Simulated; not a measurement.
**ZrO2 (P4_2/nmc): band gap by G0W0 on PBE**

How far does one-shot GW move the PBE gap of ZrO2 (P4_2/nmc)?

Calculated with an electronic-structure code; PBE, then G0W0 on it, plane waves, PAW.

## 1. The structure

The structure is tetragonal, space group P4_2/nmc (No. 137). Conventional cell: a = 3.596 Å, b = 3.596 Å, c = 5.177 Å, α = 90.00°, β = 90.00°, γ = 90.00°. Zr has 8 O at 2.08 to 2.37 Å nearest. Nearest to O lie 4 Zr at 2.08 to 2.37 Å. Farther neighbours and most contacts between anions are not listed.

Structure file:

```cif
data_structure
_symmetry_space_group_name_H-M 'P 1'
_symmetry_Int_Tables_number 1
_cell_length_a 3.5961
_cell_length_b 3.5961
_cell_length_c 5.1770
_cell_angle_alpha 90.000
_cell_angle_beta 90.000
_cell_angle_gamma 90.000
_cell_volume 66.95
loop_
_atom_site_label
_atom_site_type_symbol
_atom_site_fract_x
_atom_site_fract_y
_atom_site_fract_z
_atom_site_occupancy
Zr1 Zr 0.00000 0.00000 0.00000 1
Zr2 Zr 0.50000 0.50000 0.50000 1
O3 O 0.00000 0.50000 0.20300 1
O4 O 0.00000 0.50000 0.70300 1
O5 O 0.50000 0.00000 0.29700 1
O6 O 0.50000 0.00000 0.79700 1
```

The cell and positions come from the Crystallography Open Database and are kept as given unless a step says otherwise. This is not the form that ZrO2 usually takes at ambient conditions.

## 2. The PBE band structure

Levels along a band path and on the mesh show where this functional puts the band edges.

This step: DFT, PBE, plane waves, PAW; PAW set soft_1.

input.yaml

```yaml
crystal:
  lattice:
    - [3.5961, 0.0, 0.0]
    - [0.0, 3.5961, 0.0]
    - [0.0, 0.0, 5.177]
  atoms:
    - { symbol: Zr, position: [0.0, 0.0, 0.0] }
    - { symbol: Zr, position: [0.5, 0.5, 0.5] }
    - { symbol: O, position: [0.0, 0.5, 0.203] }
    - { symbol: O, position: [0.0, 0.5, 0.703] }
    - { symbol: O, position: [0.5, 0.0, 0.297] }
    - { symbol: O, position: [0.5, 0.0, 0.797] }
kpoints:
  mp_grid: { grid: [6, 6, 4] }
  band_path:
    path:
      - [[0.0, 0.0, 0.0], [0.0, 0.5, 0.0], [0.5, 0.5, 0.0], [0.0, 0.0, 0.0], [0.0, 0.0, 0.5], [0.0, 0.5, 0.5], [0.5, 0.5, 0.5], [0.0, 0.0, 0.5]]
      - [[0.0, 0.5, 0.0], [0.0, 0.5, 0.5]]
      - [[0.5, 0.5, 0.0], [0.5, 0.5, 0.5]]
    npoints: 10
hamiltonian:
  xc: pbe
  pseudopotentials: { kind: paw, paw: { folder: soft_1 } }
scf:
  occupations: { method: fermi_dirac, width: 0.02 }
  n_extra_bands: 6
output:
  eigenvalues: true
  write_density: true
  write_potential: true
  elf: true
  volumetric_format: npy
```

Run with:

```bash
dft run input.yaml --threads 4 --pin off --max-ram 138240MiB --backend cuda --events-out ev --progress --plain --runs-dir out --devices 1 --max-vram 26GiB
```

Numbers of over 12 decimals in the logs are rounded to 6 here.

Output:

```text
scf.n_extra_bands = 6 over 24 filled bands (N_el = 48.0): the run solves 30 bands
GPUs: using 1 of 1 available (devices: 1).
Engine: dft, x86_64-unknown-linux-gnu
Pseudopotentials: kind: paw
Pseudopotential: Zr, paw, valence charge 12, recommended cutoff 420 eV (normal), soft_1/Zr.paw
Pseudopotential: O, paw, valence charge 6, recommended cutoff 420 eV (normal), soft_1/O.paw
Functional definition: PBE
  parameter kappa = 0.804
  parameter beta = 0.066725
  exchange = pbe_x(kappa = kappa, mu = beta*pi^2/3)
  correlation = pbe_c(beta = beta)
device memory: the entry about to start is reckoned to put 1.2 GiB on a device that reports 31.2 GiB free (of which the cap on the GPU budget leaves the run 26.0 GiB)
GPU FFT provider: cuFFT
GPU libraries: cuBLAS 13.8.2, cuFFT 12.4.0, cuSOLVER 12.3.4
Crystal: 6 atoms, lattice volume = 66.949 Å³
Basis set: ecut = 420 eV, 1297 PW (Γ)
Bands: 30, of which v1, the nominal top of the filled ones, is band 24 counted from 1 (23 counted from 0)
Symmetry: 16 space group operations
Space group: P42/nmc (ITA 137), of the structure as read, at distance tolerance 4.1e-5 Å
k-points: 30 of 144
Non-local potential: Zr, projectors of the file, l = 0: 3, l = 1: 2, l = 2: 2, l = 3: 1
Non-local potential: O, projectors of the file, l = 0: 2, l = 1: 2, l = 2: 1
PAW form: soft (Blöchl's): semilocal exchange-correlation on the pseudo side does not see the compensation charge
PAW one-centre angular grid: Zr, 590 points (default); XC on 64 Gauss nodes
PAW one-centre angular grid: O, 110 points (default); XC on 64 Gauss nodes
Initial density: superposition of atomic densities (chi_scale 0.1, normalization cell, long waves kept (reshape's long-wave potential 0.00 eV rms))
Initial wavefunctions: pseudopotential atomic-orbital guess
GPU buffer pool allocated for 22500 grid points (all kernels)
GPU transforms: local potential and band sums: pruned to the plane-wave sphere, on 25×25×36
Functional: x = pbe(κ = 0.804, μ = 0.219515), c = pbe(β = 0.066725)
SCF iter   1: F=—  HF=-10648.066579 eV  |F-HF|=—  |Δ(HF+E_count)|=         —  Δρ=5.97e-2  dr2=2.22e0  ethr=3.10e-3  ⟨swp⟩=5.9  Hψ=3722  notcnv=0
preconditioner: auto → Resta (q_TF=auto, 2.581 Å⁻¹)  ε∞=4.2  [insulator: Δε(μ)=4.253 eV  Ē_g=16.939 eV  σ=0.020 eV  W_gap=1.00  n_scr=20 (ndim 8)  ℏωp=30.1 eV  f_vac=0.000  D(μ)=0.00/eV (n_scr^D=0)  ε∞_Penn≈4.2]
SCF iter   2: F=—  HF=-10647.873107 eV  |F-HF|=—  |Δ(HF+E_count)|=   1.93e-1  Δρ=3.41e-2  dr2=5.39e-1  ethr=3.10e-3  ⟨swp⟩=2.3  Hψ=1568  notcnv=0  defer=56
SCF iter   3: F=—  HF=-10647.878331 eV  |F-HF|=—  |Δ(HF+E_count)|=   5.22e-3  Δρ=1.46e-2  dr2=1.74e-1  ethr=1.12e-3  ⟨swp⟩=2.1  Hψ=1323  notcnv=0  defer=60
SCF iter   4: F=—  HF=-10647.869616 eV  |F-HF|=—  |Δ(HF+E_count)|=   8.72e-3  Δρ=3.23e-3  dr2=6.31e-3  ethr=3.62e-4  ⟨swp⟩=2.0  Hψ=1440  notcnv=0  defer=60
SCF iter   5: F=—  HF=-10647.875597 eV  |F-HF|=—  |Δ(HF+E_count)|=   5.98e-3  Δρ=6.39e-4  dr2=2.53e-4  ethr=1.31e-5  ⟨swp⟩=2.0  Hψ=1315  notcnv=0  defer=60
SCF iter   6: F=—  HF=-10647.875883 eV  |F-HF|=—  |Δ(HF+E_count)|=   2.86e-4  Δρ=1.38e-4  dr2=8.98e-6  ethr=5.28e-7  ⟨swp⟩=2.4  Hψ=1446  notcnv=0  defer=60
SCF iter   7: F=—  HF=-10647.875938 eV  |F-HF|=—  |Δ(HF+E_count)|=   5.51e-5  Δρ=1.63e-5  dr2=9.51e-8  ethr=2.08e-10  ⟨swp⟩=7.5  Hψ=3854  notcnv=0
SCF iter   8: F=-10647.875939 eV  HF=-10647.875939 eV  |F-HF|=7.73e-9  |Δ(HF+E_count)|=   4.34e-7  Δρ=2.22e-6  dr2=1.54e-9  ethr=1.98e-10  ⟨swp⟩=1.8  Hψ=2857  notcnv=0
SCF 1 converged in 8 iterations: F = -10647.875939 eV  dr2 = 1.54e-9
  greatest PAW one-centre occupation: 0.997 electrons in one spin orbital (limit 2), on the Zr atom at site 1 (counted from 0), in its partial waves of l = 0
device memory: the entry about to start is reckoned to put 2.5 GiB on a device that reports 31.1 GiB free (of which the cap on the GPU budget leaves the run 26.0 GiB)
NSCF: frozen V_eff on 93 k-points, pencils in batches of 32, up to order 132
SCF converged after 8 iterations
Free energy (F): -10647.875939 eV
Harris-Foulkes:  -10647.875939 eV  (|F-HF|=7.73e-9)
Internal energy: -10647.875939 eV  (E = F + TS)
E sigma→0 (E₀):  -10647.875939 eV
Fermi energy:    13.297099 eV
--- Per-component energies (eV) ---
  E_band       = -138.526484
  E_kinetic    = 1313.153124
  E_local      = -2271.389211  (includes V_loc(G=0)·N_el)
  E_nonlocal   = 353.002097
  E_hartree    = 782.456362
  E_xc         = -600.686844
  E_vxc        = -737.499555  (∫ρ·V_xc dr)
  E_paw        = -6577.544146  (= ΣΔE_a)
  E_vpaw       = -360.708965  (= ΣTr[D̂ρ^β])
  E_aug_tail   = 0.003083  (compensation charges beyond the density's cutoff)
  E_ewald      = -3646.870405
  E_smearing   = -0.000000  (= −TS)
  E_closure    = 0.000000  (closes the sum)
  Σ components = -10647.875939   (vs F -10647.875939, Δ=0.00e0)
--- Band table (eV; the first three rows and the last of 30) ---
  k-point 0: bands = [... 20 lower, 10.7261, 11.1513, 11.1513, 11.1525, 15.2874, 15.8091, 16.3963, 16.5369, ... 2 higher]
  k-point 1: bands = [... 20 lower, 10.4524, 10.4524, 11.1948, 11.1948, 15.4442, 16.0376, 16.3215, 16.4661, ... 2 higher]
  k-point 2: bands = [... 20 lower, 10.7685, 10.7685, 11.2379, 11.2379, 15.8543, 15.8543, 16.4266, 16.4266, ... 2 higher]
  k-point 29: bands = [... 20 lower, 9.8833, 9.8833, 11.2333, 11.2333, 16.4406, 16.4406, 16.8489, 16.8489, ... 2 higher]
```

It took 3.4 s on 1 × NVIDIA H100 80GB HBM3 (shared by 3 runs) with 4 threads of AMD EPYC 7R13 (Zen 3), shared host; peak memory 0.92 GiB.

The column dr2 measures how far the density is from self-consistency, as an energy; F and HF (Harris–Foulkes) agree once it is small.

This step gave:

```yaml
filled_bands: 24
gap: 4.019 eV
valence_top_at: k = (0.200, 0.200, 0.000)
conduction_bottom_at: Γ
least_direct_gap: 4.135 eV
```

Over mesh and path the gap is 4.019 eV, from k = (0.200, 0.200, 0.000) to k = Γ. The least direct gap found is 4.135 eV, at k = Γ. On the 6×6×4 mesh alone the same run gives 4.034 eV, so that mesh misses an edge of PBE: 4.034 − 4.019 = +0.015 eV.

The electronic bands at the labelled points (eV, zero at the top of the highest nominally filled band):

```csv
point,band 21,band 22,band 23,band 24,band 25,band 26,band 27,band 28
Γ,-0.54,-0.12,-0.12,-0.12,4.02,4.54,5.13,5.27
halfway,-1.04,-0.71,-0.21,-0.03,4.71,4.81,4.83,5.33
X,-1.44,-1.44,-0.11,-0.11,4.44,4.44,5.38,5.38
halfway,-0.71,-0.71,-0.32,-0.32,4.89,4.89,5.19,5.19
M,-0.86,-0.86,-0.29,-0.29,5.13,5.13,5.33,5.33
halfway,-0.97,-0.23,-0.20,-0.01,4.82,5.08,5.14,5.19
Γ,-0.54,-0.12,-0.12,-0.12,4.02,4.54,5.13,5.27
halfway,-0.82,-0.82,-0.07,-0.07,4.18,4.77,5.05,5.20
Z,-0.50,-0.50,-0.03,-0.03,4.59,4.59,5.16,5.16
halfway,-1.24,-0.85,-0.75,-0.43,4.55,4.81,5.01,5.20
R,-1.28,-1.28,-0.90,-0.90,4.56,4.56,4.82,4.82
halfway,-0.98,-0.98,-0.75,-0.75,4.92,4.92,5.16,5.16
A,-1.39,-1.39,-0.04,-0.04,5.17,5.17,5.58,5.58
halfway,-1.32,-1.32,-0.44,-0.44,4.73,4.73,5.34,5.34
Z,-0.50,-0.50,-0.03,-0.03,4.59,4.59,5.16,5.16
jump to X,-1.44,-1.44,-0.11,-0.11,4.44,4.44,5.38,5.38
halfway,-1.64,-1.64,-0.48,-0.48,4.51,4.51,5.10,5.10
R,-1.28,-1.28,-0.90,-0.90,4.56,4.56,4.82,4.82
jump to M,-0.86,-0.86,-0.29,-0.29,5.13,5.13,5.33,5.33
halfway,-1.16,-1.16,-0.13,-0.13,5.15,5.15,5.46,5.46
A,-1.39,-1.39,-0.04,-0.04,5.17,5.17,5.58,5.58
```

Electrostatic potential energy in the ac plane at fractional y = 0.000, with atoms of Zr and O within 0.2 Å of it. With pseudopotentials it is smooth inside the atoms' cores, unlike the true potential.

Ten even steps from '0' (-46 eV) to '9' (16 eV), each cell a mean:
```
00147898987300
01268765687520
23578532368753
67887421258877
88998532359998
99999754579999
99999988899999
99999999999999
99999999999999
99999999999999
99999998999999
99999865689999
99998532369999
99998421258999
88998532359998
77899744579887
34689988898764
01368999998521
00147999987310
00037999986300
```
Columns run along a (3.6 Å; values clipped at the 3rd and 97th percentile), rows up along c (5.2 Å). Atoms in or near the plane, at fractional coordinates: Zr at (0.00, 0.00), O at (0.50, 0.30), O at (0.50, 0.80).

ELF in the ac plane at fractional y = 0.000, with atoms of Zr and O within 0.2 Å of it. It is the smooth field of the valence electrons, not physical close to the nuclei.

Ten even steps from '_' (0.01) to '@' (0.82), each cell a mean:
```
==##@@**::++##%%##==--##%%**
%%@@##====%%@@@@@@%%==++%%@@
%%##==--##@@%%##@@@@**--++%%
--::..==@@@@**--##@@%%--..::
____..++@@@@##**%%@@%%--____
____..==%%@@@@@@@@@@##--____
______::++%%@@@@@@##++..____
________::--======--..______
__________........__________
________..::::::::::..______
______--++##%%%%%%##++::____
____..++%%@@@@@@@@@@##==..__
____::**@@@@%%##%%@@%%++::__
____::**@@@@**--##@@@@++..__
____..++@@@@##**%%@@%%==..__
::....::##@@@@@@@@@@**::..::
####==::--##@@@@@@##::::++##
@@@@@@==..::======::..**@@@@
++%%@@##..__......__::%%@@##
..++@@##::..::::::..--%%@@==
```
Columns run along a (3.6 Å), rows up along c (5.2 Å). Atoms in or near the plane, at fractional coordinates: Zr at (0.00, 0.00), O at (0.50, 0.30), O at (0.50, 0.80).

[end of part 1 of 2]

[Paths, hosts, dates, memory and timing lines, banners, echoed tables and standing remarks are left out of the program output.]

[Logs are printed without paths, hosts, clocks, repeated set-up lines and the standing remarks that a program may print on its own settings, such as how far it seeks lower states.]

[Runs of the session that timed out or met a known fault of the program may be left out.]

[Cells called generated may have been cut or substituted from an entry of the Crystallography Open Database or the Materials Project.]

[Hosts, paths, dates, database ids (printed as entryN), source tags and the programs' standing remarks are cut or masked in the printed files.]

[Where an RPA ε∞ is given, it is that of the G0W0 mesh and is not shown converged in it. Names of k-points follow the symmetry that the program found, which can be lower than the space group named. Band edges on a path are those of the sampled points; other points can move an edge, and change direct to indirect where valleys lie close.]

[Hybrid gaps are those of their k-mesh and are not shown converged in it.]
